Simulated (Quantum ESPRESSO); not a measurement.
## CaC2: deformation potentials from strained cells

Aim: how do the band edges of CaC2 move and split under small strains? The cell was relaxed beforehand at this level; its volume lies 8.4 % under that of the starting entry.

Method: DFT LDA, scalar-relativistic, plane waves, PseudoDojo norm-conserving pseudopotentials, in Quantum ESPRESSO 7.5.

### Step 1. Set-up

The structure is trigonal, space group R-3m (No. 166). The conventional cell has a = 3.769 Å, b = 3.769 Å, c = 11.566 Å, α = 90.00°, β = 90.00°, γ = 120.00°. Nearest to Ca lie 6 C at 2.54 Å. C has 1 C at 1.25 Å and 3 Ca at 2.54 Å nearest. Farther neighbours are not listed.

### Step 2. Ground state

The self-consistent density of the unstrained cell, on which its band runs build.

Input file scf.in:

```
&control
   calculation = 'scf'
   prefix = 'x'
   outdir = './tmp'
   pseudo_dir = './pseudo'
   tprnfor = .true.
   tstress = .true.
/
&system
   ibrav = 0
   nat = 3
   ntyp = 2
   ecutwfc = 82.0
   occupations = 'fixed'
   nbnd = 11
/
&electrons
   conv_thr = 1.0d-12
   mixing_beta = 0.7
   electron_maxstep = 100
/
ATOMIC_SPECIES
 Ca     40.0780  Ca.upf
 C      12.0110  C.upf
CELL_PARAMETERS angstrom
     1.884351770    1.087931001    3.855343694
    -1.884351770    1.087931001    3.855343694
     0.000000000   -2.175862003    3.855343694
ATOMIC_POSITIONS crystal
 Ca     0.000000000   0.000000000   0.000000000
 C      0.553925699   0.553925699   0.553925699
 C      0.446074301   0.446074301   0.446074301
K_POINTS automatic
 6 6 6 0 0 0
```

On the command line:

```
> OMP_NUM_THREADS=1 mpirun -n 4 pw.x -nk 4 -in scf.in > scf.out
```

Output:

```text
Program PWSCF v.7.5

     This program is part of the open-source Quantum ESPRESSO suite
     for quantum simulation of materials; please cite
         "P. Giannozzi et al., J. Phys.:Condens. Matter 21 395502 (2009);
         "P. Giannozzi et al., J. Phys.:Condens. Matter 29 465901 (2017);
         "P. Giannozzi et al., J. Chem. Phys. 152 154105 (2020);
     in publications or presentations arising from this work. More details at

     Message from routine setup:
[...]
Total force =     0.000030     Total SCF correction =     0.000000

     Computing stress (Cartesian axis) and pressure

          total   stress  (Ry/bohr**3)                   (kbar)     P=       -0.41
  -0.00000280  -0.00000000  -0.00000000           -0.41       -0.00       -0.00
  -0.00000000  -0.00000280  -0.00000000           -0.00       -0.41       -0.00
   0.00000000  -0.00000000  -0.00000280            0.00       -0.00       -0.41

     Writing all to output data dir ./tmp/x.save/ :
     XML data file, charge density, pseudopotentials, collected wavefunctions

   JOB DONE.
[key lines of the parts left out:]
!    total energy              =    -101.44843628 Ry
convergence has been achieved in  12 iterations
```

Elapsed: 15 s, on 4 MPI ranks of Arm Neoverse V1, shared host; peak memory 0.08 GiB; 59 s of CPU time.

This step gave:

```yaml
free_energy: -1380.2763 eV
energy_per_atom: -460.0921 eV
volume_per_atom: 15.81 Å³
pressure: -0.04100 GPa
gap_on_the_ground_state_mesh: 2.393 eV
```

At this level the gap is 2.39 eV on the k-mesh of the self-consistent run, which can miss the band edges.

### Step 3. Effective masses

Central differences along 13 directions give the curvature at each extremum. Two step lengths are used, which the caption names.

Input file bands.in:

```
&control
  verbosity = 'high'
   calculation = 'bands'
   prefix = 'x'
   outdir = './tmp'
   pseudo_dir = './pseudo'
/
&system
  nbnd = 18
   ibrav = 0
   nat = 3
   ntyp = 2
   ecutwfc = 82.0
   occupations = 'fixed'
/
&electrons
  diago_full_acc = .true.
  diago_thr_init = 1.0d-9
   conv_thr = 1.0d-12
   mixing_beta = 0.7
   electron_maxstep = 100
/
ATOMIC_SPECIES
 Ca     40.0780  Ca.upf
 C      12.0110  C.upf
CELL_PARAMETERS angstrom
     1.884351770    1.087931001    3.855343694
    -1.884351770    1.087931001    3.855343694
     0.000000000   -2.175862003    3.855343694
ATOMIC_POSITIONS crystal
 Ca     0.000000000   0.000000000   0.000000000
 C      0.553925699   0.553925699   0.553925699
 C      0.446074301   0.446074301   0.446074301
K_POINTS crystal
 159
   0.000000000 -0.500000000 -0.500000000 1
   0.011996156 -0.511996156 -0.500000000 1
   0.006925984 -0.493074016 -0.513851968 1
   0.024543880 -0.475456120 -0.475456120 1
   0.013379973 -0.503585153 -0.509794820 1
   0.003585153 -0.513379973 -0.490205180 1
   0.025837707 -0.491127419 -0.482644856 1
  -0.008872581 -0.525837707 -0.517355144 1
      [... 151 more points cut here ...]
```

On the command line:

```
> OMP_NUM_THREADS=1 mpirun -n 4 pw.x -nk 4 -in bands.in > bands.out
```

Output:

```text
[banner, memory and clock lines left out]
Program PWSCF v.7.5

     Atomic positions and unit cell read from directory:
     ./tmp/x.save/

     Message from routine setup:
     using ibrav=0 with symmetry is DISCOURAGED, use correct ibrav instead

     G-vector sticks info

     bravais-lattice index     =            0
     lattice parameter (alat)  =       8.3658  a.u.
     unit-cell volume          =     320.0179 (a.u.)^3
     number of atoms/cell      =            3
     number of atomic types    =            2
     number of electrons       =        18.00
[...]
-33.5888 -15.0075 -14.9459 -14.8398  -7.4789   1.1364   2.5330   3.3202
[...]
15.3407  16.5298

          k = 0.5873 0.3673-0.3828 (  4019 PWs)   bands (ev):

[...]
15.3422  16.5305

          k = 0.5873 0.3391-0.3546 (  4019 PWs)   bands (ev):

[...]
15.3236  16.4933

     [... levels at further points cut ...]
          k = 0.0325-0.0325-0.6067 (  4030 PWs)   bands (ev):

   -33.6069 -15.0396 -14.7872 -14.7853  -7.4772  -0.4902   3.1197   3.1378
     4.8168  10.3751  10.7154  10.8295  10.9234  11.1864  11.4709  12.5096
    12.6728  15.6174

     XML data file, pseudopotentials, collected wavefunctions
```

It took 55 s on 4 MPI ranks; peak memory 0.08 GiB.

This step gave:

* gap: 2.393 eV
* least direct gap at the extrema: 3.788 eV

Principal masses from central differences at 0.008 and 0.03 1/Å; none where several bands meet, where no mass tensor could be fitted or where the gap at the point is too small for a parabola; 0.04 and 0.08 1/Å away from Γ, extrapolated to zero step, since the plane-wave count jumps with k. Band extrema:

```
      band  point   k1    k2    k3  valleys in the zone  degeneracy  E - E_VBM (eV)  direct gap there (eV)  m1 (m_e)  m2 (m_e)  m3 (m_e)  DOS mass of one valley (m_e)  conductivity mass (m_e)  non-parabolicity (1/eV)
conduction      F    0  -0.5   0.5                    3           1           2.393                  3.837     0.623     0.802      1.11                         0.822                      0.8                        -
conduction      Γ    0     0     0                    1           2           2.881                  3.788         -         -         -                             -                        -                        -
   valence      T  0.5   0.5  -0.5                    1           1               0                  5.716     0.583      1.47      1.47                          1.08                    0.974                        -
```

The refined gap is 2.393 eV, within a few meV of the value on the ground-state mesh.

### Step 4. Ground state of the strained cell: uniform, +1 %

Uniform scaling of the cell gives the volume potentials and the stiffness against it.

The cell differs from the one that the last finished run ended in (a 4.427 → 4.471 Å, b 4.427 → 4.471 Å, c 4.427 → 4.471 Å).

Input file relax.in:

```
&control
   calculation = 'relax'
   prefix = 'x'
   outdir = './tmp'
   pseudo_dir = './pseudo'
   tprnfor = .true.
   tstress = .true.
   forc_conv_thr = 1.5d-04
   etot_conv_thr = 1.0d-06
   nstep = 40
/
&system
   ibrav = 0
   nat = 3
   ntyp = 2
   ecutwfc = 82.0
   occupations = 'fixed'
   nbnd = 11
/
&electrons
   conv_thr = 1.0d-10
   mixing_beta = 0.7
   electron_maxstep = 100
/
&ions
/
ATOMIC_SPECIES
 Ca     40.0780  Ca.upf
 C      12.0110  C.upf
CELL_PARAMETERS angstrom
     1.903195287    1.098810311    3.893897131
    -1.903195287    1.098810311    3.893897131
     0.000000000   -2.197620623    3.893897131
ATOMIC_POSITIONS crystal
 Ca     0.000000000   0.000000000   0.000000000
 C      0.553925699   0.553925699   0.553925699
 C      0.446074301   0.446074301   0.446074301
K_POINTS automatic
 6 6 6 0 0 0
```

On the command line:

```
> OMP_NUM_THREADS=1 mpirun -n 4 pw.x -nk 4 -in relax.in > relax.out
```

Output:

```text
[banner, memory and clock lines left out]
Program PWSCF v.7.5

     Message from routine setup:
     using ibrav=0 with symmetry is DISCOURAGED, use correct ibrav instead

     G-vector sticks info

     bravais-lattice index     =            0
     lattice parameter (alat)  =       8.4494  a.u.
     unit-cell volume          =     329.7148 (a.u.)^3
     number of atoms/cell      =            3
     number of atomic types    =            2
     number of electrons       =        18.00
[...]
bfgs converged in   4 scf cycles and   2 bfgs steps
     (criteria: energy <  1.0E-06 Ry, force <  1.5E-04 Ry/Bohr)

     End of BFGS Geometry Optimization

     Final energy             =    -101.4478150999 Ry

     File ./tmp/x.bfgs deleted, as requested
Begin final coordinates

ATOMIC_POSITIONS (crystal)
[...]
C                0.5534713541        0.5534713541        0.5534713541
C                0.4465286459        0.4465286459        0.4465286459
End final coordinates

     XML data file, charge density, pseudopotentials, collected wavefunctions
[key lines of the parts left out:]
!    total energy              =    -101.44781510 Ry
convergence has been achieved in   6 iterations
```

The job ended after 42 s (4 MPI ranks; peak memory 0.14 GiB; 2.8 min of CPU time).

Step by step:

```
step  energy less that of the first step (eV)  largest force (eV/Å)
   1                                   0.0000                0.8346
   2                                   0.0195                2.0688
   3                                  -0.0045                0.0313
   4                                  -0.0045                0.0010
```

Final coordinates:

```
CELL_PARAMETERS angstrom
1.90320 1.09881 3.89390
-1.90320 1.09881 3.89390
0.00000 -2.19762 3.89390
ATOMIC_POSITIONS crystal
Ca 0.00000 0.00000 0.00000
C 0.55347 0.55347 0.55347
C 0.44653 0.44653 0.44653
```

The relaxation ends 1.5 meV an atom lower, with a largest force of 9.5e-4 eV/Å.

### Step 5. Strained cell: uniform, +1 %

The levels at the band extrema in this cell.

Input file bands.in:

```
&control
  verbosity = 'high'
   calculation = 'bands'
   prefix = 'x'
   outdir = './tmp'
   pseudo_dir = './pseudo'
/
&system
  nbnd = 16
   ibrav = 0
   nat = 3
   ntyp = 2
   ecutwfc = 82.0
   occupations = 'fixed'
/
&electrons
  diago_full_acc = .true.
  diago_thr_init = 1.0d-9
   conv_thr = 1.0d-10
   mixing_beta = 0.7
   electron_maxstep = 100
/
ATOMIC_SPECIES
 Ca     40.0780  Ca.upf
 C      12.0110  C.upf
CELL_PARAMETERS angstrom
     1.903195287    1.098810311    3.893897131
    -1.903195287    1.098810311    3.893897131
     0.000000000   -2.197620623    3.893897131
ATOMIC_POSITIONS crystal
 Ca     0.000000000   0.000000000   0.000000000
 C      0.553471354   0.553471354   0.553471354
 C      0.446528646   0.446528646   0.446528646
K_POINTS crystal
 5
   0.000000000  0.500000000  0.500000000 1
   0.500000000  0.000000000  0.500000000 1
   0.500000000  0.500000000  0.000000000 1
   0.000000000  0.000000000  0.000000000 1
   0.500000000  0.500000000  0.500000000 1
```

On the command line:

```
> OMP_NUM_THREADS=1 mpirun -n 4 pw.x -nk 4 -in bands.in > bands.out
```

Output:

```text
[banner, memory and clock lines left out]
Program PWSCF v.7.5

     Atomic positions and unit cell read from directory:
     ./tmp/x.save/

     Message from routine setup:
     using ibrav=0 with symmetry is DISCOURAGED, use correct ibrav instead

     G-vector sticks info

     bravais-lattice index     =            0
     lattice parameter (alat)  =       8.4494  a.u.
     unit-cell volume          =     329.7148 (a.u.)^3
     number of atoms/cell      =            3
     number of atomic types    =            2
     number of electrons       =        18.00
[...]
k = 0.5873-0.3391 0.3828 (  4130 PWs)   bands (ev):

   -33.9861 -15.3750 -15.3262 -15.2260  -7.6980   0.8795   2.2963   3.0896
[...]
k = 0.0000 0.6782 0.3828 (  4130 PWs)   bands (ev):

[...]
k = 0.0000 0.0000 0.0000 (  4083 PWs)   bands (ev):

[...]
[... levels at further points cut ...]
          k = 0.0000 0.0000 0.5741 (  4174 PWs)   bands (ev):

   -34.0019 -15.4080 -15.1772 -15.1772  -7.7070  -0.7021   2.9115   2.9115
     4.5314  10.2082  10.2853  10.4898  10.4898  11.0548  11.0548  12.0318

     XML data file, pseudopotentials, collected wavefunctions
```

The job ended after 3.5 s (4 MPI ranks; peak memory 0.14 GiB).

From the highest filled level of the list; bands 1 to 9 are filled. Levels at the listed points:

```
 k1   k2   k3  band 7 (eV)  band 8 (eV)  band 9 (eV)  band 10 (eV)  band 11 (eV)  band 12 (eV)
  0  0.5  0.5       -2.235       -1.442       -1.385          2.45          3.92         4.741
0.5    0  0.5       -2.235       -1.442       -1.385          2.45          3.92         4.741
0.5  0.5    0       -2.235       -1.442       -1.385          2.45          3.92         4.741
  0    0    0       -2.718      -0.8619      -0.8619         2.957         2.957         4.186
0.5  0.5  0.5        -1.62        -1.62            0         5.677         5.754         5.958
```

### Step 6. Ground state of the strained cell: uniform, -1 %

The opposite sign, so that central differences cancel the even orders.

The cell differs from the one that the last finished run ended in (a 4.471 → 4.383 Å, b 4.471 → 4.383 Å, c 4.471 → 4.383 Å).

relax.in: that of step 4 with these lines changed.

```diff
@@ -30,5 +30,5 @@
 CELL_PARAMETERS angstrom
-     1.903195287    1.098810311    3.893897131
-    -1.903195287    1.098810311    3.893897131
-     0.000000000   -2.197620623    3.893897131
+     1.865508252    1.077051691    3.816790257
+    -1.865508252    1.077051691    3.816790257
+     0.000000000   -2.154103383    3.816790257
 ATOMIC_POSITIONS crystal
```

On the command line:

```
> OMP_NUM_THREADS=1 mpirun -n 4 pw.x -nk 4 -in relax.in > relax.out
```

Output:

```text
[banner, memory and clock lines left out]
Program PWSCF v.7.5

     Message from routine setup:
     using ibrav=0 with symmetry is DISCOURAGED, use correct ibrav instead

     G-vector sticks info

     bravais-lattice index     =            0
     lattice parameter (alat)  =       8.2821  a.u.
     unit-cell volume          =     310.5131 (a.u.)^3
     number of atoms/cell      =            3
     number of atomic types    =            2
     number of electrons       =        18.00
[...]
bfgs converged in   4 scf cycles and   2 bfgs steps
     (criteria: energy <  1.0E-06 Ry, force <  1.5E-04 Ry/Bohr)

     End of BFGS Geometry Optimization

     Final energy             =    -101.4477486482 Ry

     File ./tmp/x.bfgs deleted, as requested
Begin final coordinates

ATOMIC_POSITIONS (crystal)
[...]
C                0.5543837520        0.5543837520        0.5543837520
C                0.4456162480        0.4456162480        0.4456162480
End final coordinates

     XML data file, charge density, pseudopotentials, collected wavefunctions
[key lines of the parts left out:]
!    total energy              =    -101.44774865 Ry
convergence has been achieved in   5 iterations
```

Elapsed: 31 s, on 4 MPI ranks; peak memory 0.14 GiB; 2.1 min of CPU time.

The steps of the relaxation:

```
step  energy less that of the first step (eV)  largest force (eV/Å)
   1                                   0.0000                0.8971
   2                                   0.0229                2.0322
   3                                  -0.0046                0.0361
   4                                  -0.0047                0.0012
```

The relaxed structure:

```
CELL_PARAMETERS angstrom
1.86551 1.07705 3.81679
-1.86551 1.07705 3.81679
0.00000 -2.15410 3.81679
ATOMIC_POSITIONS crystal
Ca 0.00000 0.00000 0.00000
C 0.55438 0.55438 0.55438
C 0.44562 0.44562 0.44562
```

The relaxation ends 1.6 meV an atom lower, with a largest force of 0.0012 eV/Å.

### Step 7. Strained cell: uniform, -1 %

bands.in: that of step 5 with these lines changed.

```diff
@@ -26,9 +26,9 @@
 CELL_PARAMETERS angstrom
-     1.903195287    1.098810311    3.893897131
-    -1.903195287    1.098810311    3.893897131
-     0.000000000   -2.197620623    3.893897131
+     1.865508252    1.077051691    3.816790257
+    -1.865508252    1.077051691    3.816790257
+     0.000000000   -2.154103383    3.816790257
 ATOMIC_POSITIONS crystal
  Ca     0.000000000   0.000000000   0.000000000
- C      0.553471354   0.553471354   0.553471354
- C      0.446528646   0.446528646   0.446528646
+ C      0.554383752   0.554383752   0.554383752
+ C      0.445616248   0.445616248   0.445616248
 K_POINTS crystal
```

On the command line:

```
> OMP_NUM_THREADS=1 mpirun -n 4 pw.x -nk 4 -in bands.in > bands.out
```

Output:

```text
[banner, memory and clock lines left out]
Program PWSCF v.7.5

     Atomic positions and unit cell read from directory:
     ./tmp/x.save/

     Message from routine setup:
     using ibrav=0 with symmetry is DISCOURAGED, use correct ibrav instead

     G-vector sticks info

     bravais-lattice index     =            0
     lattice parameter (alat)  =       8.2821  a.u.
     unit-cell volume          =     310.5131 (a.u.)^3
     number of atoms/cell      =            3
     number of atomic types    =            2
     number of electrons       =        18.00
[...]
k = 0.5873-0.3391 0.3828 (  3916 PWs)   bands (ev):

   -33.1808 -14.6345 -14.5560 -14.4440  -7.2516   1.4188   2.7827   3.5493
[...]
k = 0.0000 0.6782 0.3828 (  3916 PWs)   bands (ev):

[...]
k = 0.0000 0.0000 0.0000 (  3873 PWs)   bands (ev):

[...]
[... levels at further points cut ...]
          k = 0.0000 0.0000 0.5741 (  3878 PWs)   bands (ev):

   -33.2021 -14.6675 -14.3817 -14.3817  -7.2309  -0.3152   3.3565   3.3565
     5.1665  10.9230  11.0617  11.2445  11.2445  11.7128  11.7128  12.9538

     XML data file, pseudopotentials, collected wavefunctions
```

The job ended after 2.8 s (4 MPI ranks; peak memory 0.14 GiB; 11 s of CPU time).

From the highest filled level of the list; bands 1 to 9 are filled. Levels at the listed points:

```
 k1   k2   k3  band 7 (eV)  band 8 (eV)  band 9 (eV)  band 10 (eV)  band 11 (eV)  band 12 (eV)
  0  0.5  0.5       -2.384       -1.617       -1.505          2.33         3.834         4.802
0.5    0  0.5       -2.384       -1.617       -1.505          2.33         3.834         4.802
0.5  0.5    0       -2.384       -1.617       -1.505          2.33         3.834         4.802
  0    0    0       -2.733       -0.954       -0.954         2.799         2.799         4.199
0.5  0.5  0.5        -1.81        -1.81            0         5.756         5.895         6.078
```

### Step 8. Ground state of the strained cell: along x, +1 %

A stretch along x gives the potentials and stresses for that axis.

The cell differs from the one that the last finished run ended in (a 4.383 → 4.435 Å, b 4.383 → 4.435 Å, c 4.383 → 4.427 Å, γ 50.4 → 50.8°).

relax.in: that of step 6 with these lines changed.

```diff
@@ -30,5 +30,5 @@
 CELL_PARAMETERS angstrom
-     1.865508252    1.077051691    3.816790257
-    -1.865508252    1.077051691    3.816790257
-     0.000000000   -2.154103383    3.816790257
+     1.903195287    1.087931001    3.855343694
+    -1.903195287    1.087931001    3.855343694
+     0.000000000   -2.175862003    3.855343694
 ATOMIC_POSITIONS crystal
```

On the command line:

```
> OMP_NUM_THREADS=1 mpirun -n 4 pw.x -nk 4 -in relax.in > relax.out
```

Output:

```text
[banner, memory and clock lines left out]
Program PWSCF v.7.5

     Message from routine setup:
     using ibrav=0 with symmetry is DISCOURAGED, use correct ibrav instead

     G-vector sticks info

     bravais-lattice index     =            0
     lattice parameter (alat)  =       8.3810  a.u.
     unit-cell volume          =     323.2181 (a.u.)^3
     number of atoms/cell      =            3
     number of atomic types    =            2
     number of electrons       =        18.00
[...]
bfgs converged in   8 scf cycles and   6 bfgs steps
     (criteria: energy <  1.0E-06 Ry, force <  1.5E-04 Ry/Bohr)

     End of BFGS Geometry Optimization

     Final energy             =    -101.4483159766 Ry

     File ./tmp/x.bfgs deleted, as requested
Begin final coordinates

ATOMIC_POSITIONS (crystal)
[...]
C                0.5536104881        0.5536104881        0.5546398320
C                0.4463895119        0.4463895119        0.4453601680
End final coordinates

     XML data file, charge density, pseudopotentials, collected wavefunctions
[key lines of the parts left out:]
!    total energy              =    -101.44831598 Ry
convergence has been achieved in   6 iterations
```

Wall time 1.9 min (4 MPI ranks); peak memory 0.14 GiB.

No atom moved by 0.005 Å in the relaxation.

(Part 1 of 3 ends here.)

[Launcher and loader lines and one remark on files are left out of these logs.]

[Logs are printed without paths, hosts, clocks, repeated set-up lines and the standing remarks that a program may print on its own settings, such as how far it seeks lower states.]

[Hosts, paths, dates, database ids (printed as entryN), source tags and the programs' standing remarks are cut or masked in the printed files.]
